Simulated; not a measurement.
## Collinear magnetic orders of NiTe2 (Melonite)

Does NiTe2 (Melonite) prefer parallel or opposed moments?

Program: an electronic-structure code. Level of theory: PBE with U = 6 eV on Ni d; plane-wave spin-polarised DFT, collinear, PAW, self-consistent single point; PAW set soft_1. Results are calculated unless marked as measured.

The database entry behind the starting cell differs from later determinations by our own check (c about 0.7 % long), so it need not match the best structure at ambient conditions.

In doubt: warnings of the run leave room for a lower electronic state (step 4), so energies may not be the lowest and differences between runs may mislead; couplings from runs with rigid moments are approximate, which bears on exchange couplings and what follows from them.

## 1. Set-up

Symmetry: P-3m1, No. 164, trigonal system. The conventional cell has a = 3.861 Å, b = 3.861 Å, c = 5.297 Å, α = 90.00°, β = 90.00°, γ = 120.00°. Ni has 6 Te at 2.59 Å nearest. Nearest to Te lie 3 Ni at 2.59 Å. Farther neighbours and most contacts between anions are not listed.

## 2. Start 1: ferro +

The density is converged from the given moments; the state reached depends on that start.

All moments start parallel, the simplest order.

input.yaml reads:

```yaml
crystal:
  lattice:
    - [3.861, 0.0, 0.0]
    - [-1.9305, 3.343724084, 0.0]
    - [0.0, 0.0, 5.297]
  atoms:
    - { symbol: Ni, position: [0.0, 0.0, 0.0], spin: 2.0 }
    - { symbol: Te, position: [0.3333333333, 0.6666666667, 0.25] }
    - { symbol: Te, position: [0.6666666667, 0.3333333333, 0.75] }
magnetization:
  spin_polarized: true
kpoints:
  mp_grid: { grid: [8, 8, 4] }
hamiltonian:
  xc: pbe
  hubbard:
    sites: [{ species: Ni, l: d, u_eff: 6.0 }]
    projectors: ortho-atomic
  pseudopotentials: { kind: paw, paw: { folder: soft_1 } }
scf:
  occupations: { method: fermi_dirac, width: 0.05 }
checkpoint:
  write: ground.run
  compress: false
  write_wavefunctions: false
  write_every: 100000
```

Started as:

```bash
dft run input.yaml --threads 4 --pin off --max-ram 8192MiB --backend cpu --events-out ev --progress --plain --runs-dir out
```

Numbers of over 12 decimals in the logs are rounded to 6 here.

Output:

```text
Engine: dft, aarch64-unknown-linux-gnu
Pseudopotentials: kind: paw
Pseudopotential: Ni, paw, valence charge 18, recommended cutoff 420 eV (normal), soft_1/Ni.paw
Pseudopotential: Te, paw, valence charge 16, recommended cutoff 420 eV (normal), soft_1/Te.paw
Functional definition: PBE
  parameter kappa = 0.804
  parameter beta = 0.066725
  exchange = pbe_x(kappa = kappa, mu = beta*pi^2/3)
  correlation = pbe_c(beta = beta)
Crystal: 3 atoms, lattice volume = 68.385 Å³
Basis set: ecut = 420 eV, 1325 PW (Γ)
Bands: 32, of which v1, the nominal top of the filled ones, is band 25 counted from 1 (24 counted from 0)
Symmetry: 12 space group operations
Space group: P-3m1 (ITA 164), of the structure as read, at distance tolerance 4.1e-5 Å
Magnetic group: BNS 164.85 (UNI 1315), of the structure as read, at distance tolerance 4.1e-5 Å
k-points: 35 of 256
Non-local potential: Ni, projectors of the file, l = 0: 3, l = 1: 2, l = 2: 3, l = 3: 1
Non-local potential: Te, projectors of the file, l = 0: 2, l = 1: 2, l = 2: 2, l = 3: 1
PAW form: soft (Blöchl's): semilocal exchange-correlation on the pseudo side does not see the compensation charge
PAW one-centre angular grid: Ni, 590 points (default); XC on 64 Gauss nodes
PAW one-centre angular grid: Te, 590 points (default); XC on 64 Gauss nodes
Initial density: superposition of atomic densities (chi_scale 0.1, normalization cell)
Starting moments: Σ|m| = 2 μB on 1 of 3 sites
Initial wavefunctions: pseudopotential atomic-orbital guess
Functional: x = pbe(κ = 0.804, μ = 0.219515), c = pbe(β = 0.066725)
SCF iter   1: F=—  HF=-19799.058403 eV  |F-HF|=—  |Δ(HF+E_count)|=         —  Δρ=1.74e-1 (↑2.00e-2 ↓1.74e-1)  dr2=1.87e1  dr2_m=5.44e0  M=0.288 μB ∫|m|=0.381 μB  β_m=0.30  ethr=3.10e-3  ⟨swp⟩=8.4  Hψ=10937  notcnv=0  defer=17
preconditioner: auto → Kerker (q_TF=auto, 2.590 Å⁻¹)  [metal: Δε(μ)=0.004 eV  Ē_g=11.068 eV  σ=0.050 eV  W_gap=0.02  n_scr=22 (ndim 8)  ℏωp=21.1 eV  f_vac=0.004  D(μ)=1.96/eV (n_scr^D=20)]
spin=Collinear: Kerker preconditioning applied to the charge; magnetization (m = ρ↑ − ρ↓) channel mixes plain (no charge-response kernel on spin).
SCF iter   2: F=—  HF=-19797.910874 eV  |F-HF|=—  |Δ(HF+E_count)|=    1.15e0  Δρ=5.78e-2 (↑5.78e-2 ↓4.48e-2)  dr2=1.60e0  dr2_m=1.42e0  M=0.431 μB ∫|m|=0.722 μB  β_m=0.30  ethr=3.10e-3  ⟨swp⟩=3.8  Hψ=5435  notcnv=0  defer=94
SCF iter   3: F=—  HF=-19797.969063 eV  |F-HF|=—  |Δ(HF+E_count)|=   5.82e-2  Δρ=5.18e-2 (↑3.41e-2 ↓5.18e-2)  dr2=1.78e0  dr2_m=1.06e0  M=0.357 μB ∫|m|=0.585 μB  β_m=0.30  ethr=3.10e-3  ⟨swp⟩=2.0  Hψ=3584  notcnv=0  defer=94
SCF iter   4: F=—  HF=-19798.190659 eV  |F-HF|=—  |Δ(HF+E_count)|=   2.22e-1  Δρ=6.05e-2 (↑6.05e-2 ↓3.74e-2)  dr2=5.31e0  dr2_m=1.18e-1  M=0.432 μB ∫|m|=0.986 μB  β_m=0.30  ethr=3.10e-3  ⟨swp⟩=3.6  Hψ=3686  notcnv=0  defer=94
SCF iter   5: F=—  HF=-19797.916000 eV  |F-HF|=—  |Δ(HF+E_count)|=   2.75e-1  Δρ=2.26e-2 (↑1.80e-2 ↓2.26e-2)  dr2=6.01e-2  dr2_m=2.55e-1  M=0.386 μB ∫|m|=0.709 μB  β_m=0.30  ethr=3.10e-3  ⟨swp⟩=2.7  Hψ=3625  notcnv=0  defer=96
SCF iter   6: F=—  HF=-19798.011835 eV  |F-HF|=—  |Δ(HF+E_count)|=   9.58e-2  Δρ=2.38e-2 (↑2.38e-2 ↓5.08e-3)  dr2=4.61e-1  dr2_m=7.81e-2  M=0.386 μB ∫|m|=0.801 μB  β_m=0.30  ethr=1.20e-4  ⟨swp⟩=3.0  Hψ=4994  notcnv=0  defer=94
SCF iter   7: F=—  HF=-19797.988181 eV  |F-HF|=—  |Δ(HF+E_count)|=   2.37e-2  Δρ=2.27e-2 (↑5.16e-3 ↓2.27e-2)  dr2=1.71e-1  dr2_m=1.14e-1  M=0.362 μB ∫|m|=0.668 μB  β_m=0.30  ethr=1.20e-4  ⟨swp⟩=3.0  Hψ=3684  notcnv=0  defer=94
SCF iter   8: F=—  HF=-19798.015941 eV  |F-HF|=—  |Δ(HF+E_count)|=   2.78e-2  Δρ=1.72e-2 (↑4.40e-3 ↓1.72e-2)  dr2=9.20e-2  dr2_m=7.04e-2  M=0.354 μB ∫|m|=0.648 μB  β_m=0.30  ethr=1.20e-4  ⟨swp⟩=2.0  Hψ=3088  notcnv=0  defer=94
Mixer restart at iter 8: flushing history
spin-set hold released at iteration 8 (site moments contracting): the magnetisation degrees of freedom join the quasi-Newton model from the next iteration; the mixer history was flushed
SCF iter   9: F=—  HF=-19798.029407 eV  |F-HF|=—  |Δ(HF+E_count)|=   1.35e-2  Δρ=9.16e-3 (↑6.37e-3 ↓9.16e-3)  dr2=7.52e-3  dr2_m=3.75e-2  M=0.353 μB ∫|m|=0.646 μB  β_m=0.51  ethr=1.20e-4  ⟨swp⟩=2.0  Hψ=2828  notcnv=0  defer=94
[...]
SCF 1 converged in 20 iterations: F = -19798.045236 eV  dr2 = 1.67e-9
  greatest PAW one-centre occupation: 1.001 electrons in one spin orbital (limit 2), on the Ni atom at site 0 (counted from 0), in its partial waves of l = 1
Symmetry: 1 space group operations
k-points: 132 of 256 (time reversal used)
[...]
preconditioner: auto → Kerker (q_TF=auto, 2.590 Å⁻¹)  [metal: Δε(μ)=0.015 eV  Ē_g=11.068 eV  σ=0.050 eV  W_gap=0.07  n_scr=22 (ndim 8)  ℏωp=21.1 eV  f_vac=0.004  D(μ)=1.99/eV (n_scr^D=20)]
spin=Collinear: Kerker preconditioning applied to the charge; magnetization (m = ρ↑ − ρ↓) channel mixes plain (no charge-response kernel on spin).
[...]
SCF iter   8: F=—  HF=-19798.045363 eV  |F-HF|=—  |Δ(HF+E_count)|=   2.89e-3  Δρ=1.09e-3 (↑1.09e-3 ↓9.50e-4)  dr2=2.76e-3  dr2_m=5.99e-6  M=0.281 μB ∫|m|=0.419 μB  β_m=0.96  ethr=7.41e-5  ⟨swp⟩=2.0  Hψ=9054  notcnv=0  defer=354
SCF iter   9: F=—  HF=-19798.045198 eV  |F-HF|=—  |Δ(HF+E_count)|=   1.64e-4  Δρ=2.88e-4 (↑2.88e-4 ↓5.30e-5)  dr2=7.50e-5  dr2_m=1.19e-5  M=0.284 μB ∫|m|=0.423 μB  β_m=0.96  ethr=5.51e-6  ⟨swp⟩=1.6  Hψ=8524  notcnv=0  defer=354
SCF iter  10: F=—  HF=-19798.045214 eV  |F-HF|=—  |Δ(HF+E_count)|=   1.52e-5  Δρ=1.54e-4 (↑7.35e-5 ↓1.54e-4)  dr2=4.27e-6  dr2_m=7.95e-6  M=0.285 μB ∫|m|=0.427 μB  β_m=0.98  ethr=1.50e-7  ⟨swp⟩=2.5  Hψ=12376  notcnv=0  defer=354
SCF iter  11: F=—  HF=-19798.045227 eV  |F-HF|=—  |Δ(HF+E_count)|=   1.37e-5  Δρ=6.29e-5 (↑6.29e-5 ↓4.04e-5)  dr2=9.19e-7  dr2_m=1.49e-6  M=0.287 μB ∫|m|=0.432 μB  β_m=0.99  ethr=8.55e-9  ⟨swp⟩=2.1  Hψ=14681  notcnv=0  defer=354
SCF iter  12: F=—  HF=-19798.045235 eV  |F-HF|=—  |Δ(HF+E_count)|=   7.25e-6  Δρ=9.06e-5 (↑2.22e-5 ↓9.06e-5)  dr2=5.87e-6  dr2_m=8.74e-7  M=0.289 μB ∫|m|=0.437 μB  β_m=1.00  ethr=1.84e-9  ⟨swp⟩=2.9  Hψ=15781  notcnv=0  defer=354
SCF iter  13: F=—  HF=-19798.045236 eV  |F-HF|=—  |Δ(HF+E_count)|=   1.52e-6  Δρ=4.30e-5 (↑1.69e-5 ↓4.30e-5)  dr2=1.75e-6  dr2_m=1.37e-7  M=0.291 μB ∫|m|=0.442 μB  β_m=0.94  ethr=1.84e-9  ⟨swp⟩=2.8  Hψ=16031  notcnv=0  defer=354
SCF iter  14: F=—  HF=-19798.045236 eV  |F-HF|=—  |Δ(HF+E_count)|=   6.50e-8  Δρ=1.34e-5 (↑6.54e-6 ↓1.34e-5)  dr2=2.37e-7  dr2_m=3.71e-8  M=0.291 μB ∫|m|=0.442 μB  β_m=0.97  ethr=1.84e-9  ⟨swp⟩=2.0  Hψ=14204  notcnv=0  defer=354
iter 15 did not close the SCF: its close was put off for a magnetic moment that had not settled (scf_convergence_deferred on its scf_iter line)
SCF iter  15: F=-19798.045236 eV  HF=-19798.045236 eV  |F-HF|=5.52e-9  |Δ(HF+E_count)|=   1.65e-7  Δρ=3.25e-6 (↑3.25e-6 ↓1.71e-6)  dr2=3.06e-8  dr2_m=1.15e-9  M=0.290 μB ∫|m|=0.441 μB  β_m=0.99  ethr=2.00e-10  ⟨swp⟩=3.0  Hψ=18059  notcnv=0
SCF iter  16: F=-19798.045236 eV  HF=-19798.045236 eV  |F-HF|=3.71e-10  |Δ(HF+E_count)|=   1.10e-8  Δρ=8.41e-7 (↑8.41e-7 ↓3.30e-7)  dr2=1.12e-9  dr2_m=8.92e-11  M=0.290 μB ∫|m|=0.441 μB  ethr=6.11e-11  ⟨swp⟩=1.0  Hψ=20328  notcnv=0
SCF 2 converged in 16 iterations: F = -19798.045236 eV  dr2 = 1.12e-9
an SCF from ferromagnetic starting moments (2.00, 0.00, 0.00 Bohr magnetons, atom by atom) closed no lower than the state that the run had reached (-0.00 meV in free energy), which stands; the SCF set out from the atoms and, under a Hubbard term, can stand on another filling of the shells than the run's state, so that by this SCF it is not known whether that order lies lower
SCF converged after 20 iterations
Magnetization: 0.2904 μB (25.1452 up, 24.8548 down)
Absolute magnetization: 0.4402 μB (∫|ρ↑−ρ↓|, with the PAW one-centre terms)
Spin contamination: 0.0465 ħ² per cell (⟨S²⟩ above its minimum at these occupations)
Per-site moments (μB) at R_I (Å): [(0.321063, 1.069541), (-0.011784, 1.069541), (-0.011784, 1.069541)]
Free energy (F): -19798.045236 eV
Harris-Foulkes:  -19798.045236 eV  (|F-HF|=4.73e-10)
Internal energy: -19798.035674 eV  (E = F + TS)
E sigma→0 (E₀):  -19798.040455 eV
Entropy (-TS):   -0.009562 eV (-3.187 meV/atom)
Fermi energy:    12.055427 eV
--- Per-component energies (eV) ---
  E_band       = -824.910974
  E_kinetic    = 688.084062
  E_local      = -7082.675657  (includes V_loc(G=0)·N_el)
  E_nonlocal   = 16.208899
  E_hartree    = 3662.535047
  E_xc         = -358.259987
  E_vxc        = -350.112617  (∫ρ·V_xc dr)
  E_hubbard    = 2.261282  (on-site DFT+U / exact-exchange correction)
  E_vhub       = -22.690235  (the Hubbard potential's part of the band-sum identity)
  E_paw        = -11003.663381  (= ΣΔE_a)
  E_vpaw       = -1398.793968  (= ΣTr[D̂ρ^β])
  E_aug_tail   = 0.001092  (compensation charges beyond the density's cutoff)
  E_ewald      = -5722.527031
  E_smearing   = -0.009562  (= −TS)
  E_closure    = -0.000000  (closes the sum)
  Σ components = -19798.045236   (vs F -19798.045236, Δ=0.00e0)
Occupation matrices written to <dir>
```

It took 20 s on 4 threads of Arm Neoverse V2, shared host; peak memory 0.7 GiB; 77 s of CPU time.

Site moment by atom:

```csv
atom,site moment (μB)
Ni1,0.321
Te2,-0.012
Te3,-0.012
```

The run ends ferromagnetic, with moments up to 0.321 μB.

## 3. Order 2, typed as antiferro q=(0,0,1/2) +−

Wavevectors q are in fractions of the reciprocal vectors of the first cell as typed.

Opposed moments come next; the k mesh has the same density, so that energies compare.

The shells start from the occupation matrices of the lowest run so far, in the hope that the orders share one orbital state.

This order needs a doubled cell of 6 atoms.

input.yaml reads:

```yaml
crystal:
  lattice:
    - [3.861, 0.0, 0.0]
    - [-1.9305, 3.343724084, 0.0]
    - [0.0, 0.0, 10.594]
  atoms:
    - { symbol: Ni, position: [0.0, 0.0, 0.0], spin: 2.0 }
    - { symbol: Ni, position: [0.0, 0.0, 0.5], spin: -2.0 }
    - { symbol: Te, position: [0.3333333333, 0.6666666667, 0.125] }
    - { symbol: Te, position: [0.3333333333, 0.6666666667, 0.625] }
    - { symbol: Te, position: [0.6666666667, 0.3333333333, 0.375] }
    - { symbol: Te, position: [0.6666666667, 0.3333333333, 0.875] }
magnetization:
  spin_polarized: true
kpoints:
  mp_grid: { grid: [8, 8, 2] }
hamiltonian:
  xc: pbe
  hubbard:
    occupation_matrices:
      a0_more:
        matrix:
          - [0.9749, 0.0, 0.0, 0.0, 0.0]
          - [0.0, 0.9159, 0.0, 0.0, -0.047]
          - [0.0, 0.0, 0.9159, -0.047, 0.0]
          - [0.0, 0.0, -0.047, 0.9393, 0.0]
          - [0.0, -0.047, 0.0, 0.0, 0.9393]
      a0_less:
        matrix:
          - [0.9712, 0.0, 0.0, 0.0, 0.0]
          - [0.0, 0.8173, 0.0, 0.0, -0.1146]
          - [0.0, 0.0, 0.8173, -0.1146, 0.0]
          - [0.0, 0.0, -0.1146, 0.8899, 0.0]
          - [0.0, -0.1146, 0.0, 0.0, 0.8899]
    sites:
      - { site: 0, l: d, u_eff: 6.0, starting_ns: [{ spin: up, occupation_matrix: a0_more }, { spin: down, occupation_matrix: a0_less }] }
      - { site: 1, l: d, u_eff: 6.0, starting_ns: [{ spin: up, occupation_matrix: a0_less }, { spin: down, occupation_matrix: a0_more }] }
    projectors: ortho-atomic
  pseudopotentials: { kind: paw, paw: { folder: soft_1 } }
scf:
  occupations: { method: fermi_dirac, width: 0.05 }
  lower_state_search: "off"
checkpoint:
  write: ground.run
  compress: false
  write_wavefunctions: false
  write_every: 100000
```

Output:

```text
[...]
Crystal: 6 atoms, lattice volume = 136.770 Å³
Basis set: ecut = 420 eV, 2687 PW (Γ)
Bands: 63, of which v1, the nominal top of the filled ones, is band 50 counted from 1 (49 counted from 0)
[... 1 set-up line as in the run before ...]
[...]
k-points: 20 of 128
[...]
Starting moments: Σ|m| = 4 μB on 2 of 6 sites
Starting magnetic order: antiferromagnet; a translation exchanges its spin sublattices: spin-degenerate at every k-point
[...]
SCF iter   1: F=—  HF=-39601.537492 eV  |F-HF|=—  |Δ(HF+E_count)|=         —  Δρ=1.32e-1 (↑1.32e-1 ↓1.32e-1)  dr2=4.12e1  dr2_m=1.25e1  M=0.000 μB ∫|m|=0.509 μB  β_m=0.30  ethr=3.10e-3  ⟨swp⟩=7.8  Hψ=5435  notcnv=0  defer=23
[...]
SCF iter  21: F=-39596.077557 eV  HF=-39596.077557 eV  |F-HF|=1.65e-9  |Δ(HF+E_count)|=  2.55e-10  Δρ=6.47e-7 (↑6.47e-7 ↓6.47e-7)  dr2=2.05e-9  dr2_m=2.24e-12  M=0.000 μB ∫|m|=0.000 μB  ethr=2.22e-11  ⟨swp⟩=1.0  Hψ=2671  notcnv=0
WARN: the starting moments were not kept: the SCF closed with an absolute magnetisation of 8.3e-6 μB, where they sum to 4 μB in size (2 sites). That is at most 0.1 of that sum. Measured as dr2_m measures the in/out step, that magnetisation stands 4.1e-11 eV from none, at or under the dr2_threshold of 1.0e-7 eV: it is no larger than a step whose dr2_m would equal this threshold. The system may hold no moment; this SCF [...]
SCF 1 converged in 21 iterations: F = -39596.077557 eV  dr2 = 2.05e-9
[...]
SCF converged after 21 iterations
Magnetization: 0.0000 μB (50.0000 up, 50.0000 down)
Absolute magnetization: 0.0000 μB (∫|ρ↑−ρ↓|, with the PAW one-centre terms)
[...]
Per-site moments (μB) at R_I (Å): [(-2.5655032874782573e-6, 1.069541), (2.565503287478255e-6, 1.069541), (3.56521165482678e-7, 1.069541), (-3.5652116548267803e-7, 1.069541), (-3.565211654826781e-7, 1.069541), (3.5652116548267745e-7, 1.069541)]
Free energy (F): -39596.077557 eV
[...]
Internal energy: -39596.042627 eV  (E = F + TS)
E sigma→0 (E₀):  -39596.060092 eV
Entropy (-TS):   -0.034929 eV (-5.822 meV/atom)
Fermi energy:    12.030627 eV
[...]
--- Specified on-site occupations, and those of the state reported ---
  electrons in the specified blocks: 18.1418 specified, 18.1978 found
  site 1 (l=d) ↑: largest change of an orbital's occupation 0.0828; electrons 4.3856 specified, 4.5495 found; spectral distance 0.1170
  site 0 (l=d) ↓: largest change of an orbital's occupation 0.0828; electrons 4.3856 specified, 4.5495 found; spectral distance 0.1170
[...]
Occupation matrices written to <dir>
```

It took 4.8 s on 4 threads; peak memory 0.65 GiB; 18 s of CPU time.

The site moment vanishes on all atoms.

The run ends non-magnetic by the rule used here (no moment over 0.15 μB; the largest is 0.000), 2.15 meV an atom above the first run in free energy.

## 4. Start 3: antiferro q=(0,1/2,0) +−

A self-consistent run from these starting moments shows which magnetic state they lead to.

To compare like with like, the orbital state of the lowest run so far is carried over.

This order needs a doubled cell of 6 atoms.

This run holds the same structure in another cell (b 3.861 → 7.722 Å, c 10.594 → 5.297 Å).

input.yaml, the sections that differ from step 3:

```yaml
crystal:
  lattice:
    - [3.861, 0.0, 0.0]
    - [-3.861, 6.687448168, 0.0]
    - [0.0, 0.0, 5.297]
  atoms:
    - { symbol: Ni, position: [0.0, 0.0, 0.0], spin: 2.0 }
    - { symbol: Ni, position: [0.0, 0.5, 0.0], spin: -2.0 }
    - { symbol: Te, position: [0.3333333333, 0.3333333334, 0.25] }
    - { symbol: Te, position: [0.3333333333, 0.8333333333, 0.25] }
    - { symbol: Te, position: [0.6666666667, 0.1666666666, 0.75] }
    - { symbol: Te, position: [0.6666666667, 0.6666666666, 0.75] }
kpoints:
  mp_grid: { grid: [8, 4, 4] }
# magnetization, hamiltonian, scf, checkpoint: as in step 3
```

Output:

```text
[...]
Crystal: 6 atoms, lattice volume = 136.770 Å³
Basis set: ecut = 420 eV, 2663 PW (Γ)
Bands: 63, of which v1, the nominal top of the filled ones, is band 50 counted from 1 (49 counted from 0)
Symmetry: 4 space group operations
[...]
k-points: 46 of 128
[...]
Starting moments: Σ|m| = 4 μB on 2 of 6 sites
[...]
Free energy (F): -39596.077557 eV
[...]
Internal energy: -39596.042627 eV  (E = F + TS)
E sigma→0 (E₀):  -39596.060092 eV
Entropy (-TS):   -0.034929 eV (-5.822 meV/atom)
Fermi energy:    12.030633 eV
[...]
--- Specified on-site occupations, and those of the state reported ---
  electrons in the specified blocks: 18.1418 specified, 18.1978 found
[...]
Occupation matrices written to <dir>
[key lines of the parts left out:]
SCF converged after 36 iterations
Magnetization: 0.0001 μB (50.0000 up, 50.0000 down)
```

It took 37 s on 4 threads; peak memory 0.93 GiB; 2.4 min of CPU time.

The site moment vanishes on all atoms.

The run ends non-magnetic by the rule used here (no moment over 0.15 μB; the largest is 0.000), 2.15 meV an atom above the first run in free energy.

## 5. Energies of the orders

Lowest of the starts tried; no proof of the ground state; «order kept» is no where a typed moment turned over or fell under 0.15 μB. Ranking, by row:

```csv
typed order,final state,order kept,energy over the lowest (meV an atom),energy (meV a magnetic atom),largest moment (μB),net moment (μB a cell),atoms
ferro +,ferromagnetic,yes,0,0,0.321,0.29,3
"antiferro q=(0,1/2,0) +-",non-magnetic,no,2.153,6.458,0,0,6
"antiferro q=(0,0,1/2) +-",non-magnetic,no,2.153,6.458,0,0,6
```

## 6. What came out

| Property | Result |
| --- | --- |
| lowest state found | ferromagnetic (typed ferro +) |
| largest site moment in that state | 0.321 μB |
| net moment a cell in that state | 0.29 μB |
| next state | non-magnetic, 6.46 meV a magnetic atom higher |

Of the runs that finished, the ferromagnetic state from the start «ferro +» lies lowest, with moments up to 0.321 μB, 6.5 meV a magnetic atom below the next, a non-magnetic state. That difference is the free energy gained by forming the moments at this smearing; at zero width it is larger. 2 of 3 starts lost or turned typed moments, so their energies belong to the state reached, not the one typed. A coupling run on the lowest state with moments reads a negative rotation (-0.21 meV a cell at q = (0.00, 0.10, 0.00) of its cell, a point of a coarse mesh), so another order, collinear or not, may lie lower; for orders in the ranking the self-consistent energies outweigh this reading. These are free energies at a smearing of 0.05 eV; extrapolated to zero width the step to the next state is 10.4 meV a magnetic atom.

**Limits.** Only free energies at a smearing of 0.05 eV are compared; with states at the Fermi level the differences shift at zero width. Only 2 distinct end states were reached, which is no proof of the ground state: further patterns and wavevectors are not in the ranking. The cell is a database entry; whether it is the phase that this substance takes at low temperature was not checked, so the results belong to this structure alone. This state has no gap, for one spin at least. Whether the real crystal is a metal was not checked: correlation or a distortion that this level or cell lacks can open a gap in such compounds, and a U can create order in a metal.

[Logs and program files are shortened in this print: banners, set-up blocks, solver, clock and traceback lines can be left out without a mark of their own.]

[Logs are printed without paths, hosts, clocks, repeated set-up lines and the standing remarks that a program may print on its own settings, such as how far it seeks lower states.]

[Hosts, paths, dates, database ids (printed as entryN), source tags and the programs' standing remarks are cut or masked in the printed files.]

[Where a cell is said to come from a database of computed structures, the database is the Materials Project.]
